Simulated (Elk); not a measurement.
## Energy-loss spectra of BeSe at finite momentum

What would EELS show for BeSe at finite q? The cell comes from an older database entry, whose edges can differ from later determinations, mostly by under a per cent.

Method: DFT, PBE, all-electron APW+lo, Dirac cores, scalar-relativistic bands, RPA, finite momentum transfer, in Elk 11.2.3 (patched build).

The database entry behind the starting cell differs from later determinations by our own check (about 1.3 % short), so it need not match the best structure at ambient conditions.

### 1. Starting point

Symmetry: F-43m, No. 216, cubic system. The conventional cell has a = 5.070 Å, b = 5.070 Å, c = 5.070 Å, α = 90.00°, β = 90.00°, γ = 90.00°. Nearest to Se lie 4 Be at 2.20 Å. Be has 4 Se at 2.20 Å nearest. Farther neighbours and most contacts between anions are not listed.

As a file:

```cif
data_structure
_symmetry_space_group_name_H-M 'F-43m'
_symmetry_Int_Tables_number 216
_cell_length_a 5.0700
_cell_length_b 5.0700
_cell_length_c 5.0700
_cell_angle_alpha 90.000
_cell_angle_beta 90.000
_cell_angle_gamma 90.000
_cell_volume 130.32
loop_
_atom_site_label
_atom_site_type_symbol
_atom_site_symmetry_multiplicity
_atom_site_Wyckoff_symbol
_atom_site_fract_x
_atom_site_fract_y
_atom_site_fract_z
_atom_site_occupancy
Se1 Se 4 c 0.25000 0.25000 0.25000 1
Be1 Be 4 a 0.00000 0.00000 0.00000 1
```

### 2. Ground state

First the ground state: is it a metal or has it a gap?

This step: DFT, PBE, all-electron APW+lo, Dirac cores, scalar-relativistic bands, ground state (Elk 11.2.3 (patched build)).

The input, elk.in:

```
tasks
  0
  120

xctype
  20

nempty
  14

lorbcnd
  .true.

rgkmax
  7.0

swidth
  0.0018375

maxscl
  100

epsengy
  1e-05

sppath
  './'

avec
  0.000000000000 4.790455725926 4.790455725926
  4.790455725926 0.000000000000 4.790455725926
  4.790455725926 4.790455725926 0.000000000000

atoms
  2
  'Se.in'
  1
  0.750000000000 0.750000000000 0.750000000000   0.000 0.000 0.000
  'Be.in'
  1
  0.000000000000 0.000000000000 0.000000000000   0.000 0.000 0.000

ngridk
  12 12 12
```

Run with:

```bash
$ OMP_NUM_THREADS=4 elk
```

Numbers of over 12 decimals in the logs are rounded to 6 here.

What it wrote:

```text
┌─────────────────────────┐
│ Elk code version 11.2.3 │
└─────────────────────────┘

All units are atomic (Hartree, Bohr, etc.)

┌─────────────────────────────────────────────────┐
│ Ground-state run starting from atomic densities │
└─────────────────────────────────────────────────┘

Lattice vectors :
   0.000000000       4.790455726       4.790455726
   4.790455726       0.000000000       4.790455726
   4.790455726       4.790455726       0.000000000

Reciprocal lattice vectors :
 -0.6558024608      0.6558024608      0.6558024608
[...]
interstitial                :    2.689747515
 muffin-tins (core leakage)
  species : 1 (Se)
   atom 1                    :    32.55025581     (  0.8670385632E-04)
  species : 2 (Be)
   atom 1                    :    2.759996671     (  0.1434215273E-02)
 total in muffin-tins        :    35.31025249
 total calculated charge     :    37.99850430
 total charge                :    38.00000000
 error                       :   0.1495703507E-02

┌──────────────────────────────┐
│ Self-consistent loop stopped │
└──────────────────────────────┘

Warning : core states of species 2 leak from the muffin-tin :   0.1434215273E-02

Wrote STATE.OUT
[key lines of the parts left out:]
total energy                :     -2445.0638135298
```

Wall time 21 s (4 threads of Arm Neoverse V1, shared host); peak memory 0.09 GiB; 76 s of CPU time.

Numbers from this step:

| Quantity | Value |
| --- | --- |
| total energy | -2445 Ha |
| Fermi energy | 5.783 eV |
| DOS at the Fermi level | 2.01e-9 states/eV/cell |
| gap on the k-mesh | 2.536 eV |
| direct gap on the mesh | 4.698 eV |

There is a gap, 2.54 eV on this mesh (points off the mesh can give less).

### 3. Loss at finite momentum

The inverse dielectric function at finite momentum is what electrons and inelastic X-rays measure.

This step: DFT, PBE, all-electron APW+lo, Dirac cores, scalar-relativistic bands, RPA, finite momentum transfer (Elk 11.2.3 (patched build)).

elk.in, as its differences from that of step 2:

```diff
@@ -1,4 +1,12 @@
 tasks
-  0
-  120
+  320
+
+fxctype
+  1
+
+gmaxrf
+  2.2
+
+vecql
+  0.250000000000 0.000000000000 0.000000000000
 
@@ -17,9 +25,7 @@
 swidth
-  0.0018375
+  0.0055124
 
-maxscl
-  100
-
-epsengy
-  1e-05
+wplot
+  400 100 0
+  0.0 1.10248
```

Run with:

```bash
$ OMP_NUM_THREADS=4 elk
```

What it wrote:

```text
┌─────────────────────────────────┐
│ Elk code version 11.2.3 started │
└─────────────────────────────────┘

Info(readinput): the functional depends on the density's gradient
 muffin-tin radial points multiplied by    2.00000
 (not where nrmtscf is given)

┌────────────────────┐
│ Current task : 320 │
└────────────────────┘
Info(checkmt): changed muffin-tin radius of species 1 (Se) from   2.4000 to   2.3421
Info(checkmt): changed muffin-tin radius of species 2 (Be) from   1.8000 to   1.7566

Info(findsymcrys): atomic basis shift (lattice) :
  0.2500000000      0.2500000000      0.2500000000
See GEOMETRY.OUT for new atomic positions

Info(tddftlr):
 Dielectric tensor written to EPSILON_TDDFT.OUT
 Inverse written to EPSINV_TDDFT.OUT
 q-vector (lattice coordinates) :
  0.2500000000       0.000000000       0.000000000
 q-vector length :   0.2839707955

┌──────────────────┐
│ Elk code stopped │
└──────────────────┘
```

Elapsed: 3.5 min, on 4 threads; peak memory 0.1 GiB; 14 min of CPU time.

Read-outs, printed or worked out from the files:

| Item | Value |
| --- | --- |
| centre of weight of the strongest loss peak in the window | 21.00 eV |

|q| = 0.54 Å⁻¹. The momentum lies along (-0.58, 0.58, 0.58). The loss function −Im 1/ε(q,E), q = 0.54 Å⁻¹ by energy loss; read off at these points:

energy loss (eV), loss function −Im 1/ε(q,E), q = 0.54 Å⁻¹ and a bar:
```
      1.0       0.00 
      2.0       0.00 
      3.0       0.00 
      4.0       0.01 
      5.0       0.01 
      6.0       0.03 
      7.0       0.05 #
      8.0       0.07 #
      9.0       0.13 #
     10.0       0.15 ##
     11.0       0.27 ###
     12.0       0.31 ####
     13.0       0.47 #####
     14.0       0.56 ######
     15.0       0.71 ########
     16.0       0.86 ##########
     17.0       1.06 ############
     18.0       1.41 ################
     19.0       1.70 ###################
     20.0       1.98 ######################
     21.0       2.51 ############################
     21.8       2.66 ##############################
     22.0       2.54 #############################
     23.0       1.63 ##################
     24.0       1.22 ##############
     25.0       1.01 ###########
     26.0       0.73 ########
     27.0       0.58 #######
     28.0       0.50 ######
     29.0       0.42 #####
```

The loss function −Im 1/ε(q,E), q = 0.54 Å⁻¹ has its highest peak at 21.8 eV.

### 4. Outcome

| Quantity | Value |
| --- | --- |
| centre of weight of the strongest loss peak in the window (loss at finite momentum, q = 0.54 per Å) | 21.0 eV |

At q = 0.54 Å⁻¹ the loss function has distinct maxima near 19.3 eV and 21.8 eV. Heights and fine structure depend on the k-mesh and the broadening typed. The window ends at 30 eV, and stronger loss can lie above it. Excitons are missing, and the PBE gap shifts the onset of loss.

[Machine, clock and banner lines and Python warnings are left out of the logs.]

[Logs are printed without paths, hosts, clocks, repeated set-up lines and the standing remarks that a program may print on its own settings, such as how far it seeks lower states.]

[Hosts, paths, dates, database ids (printed as entryN), source tags and the programs' standing remarks are cut or masked in the printed files.]
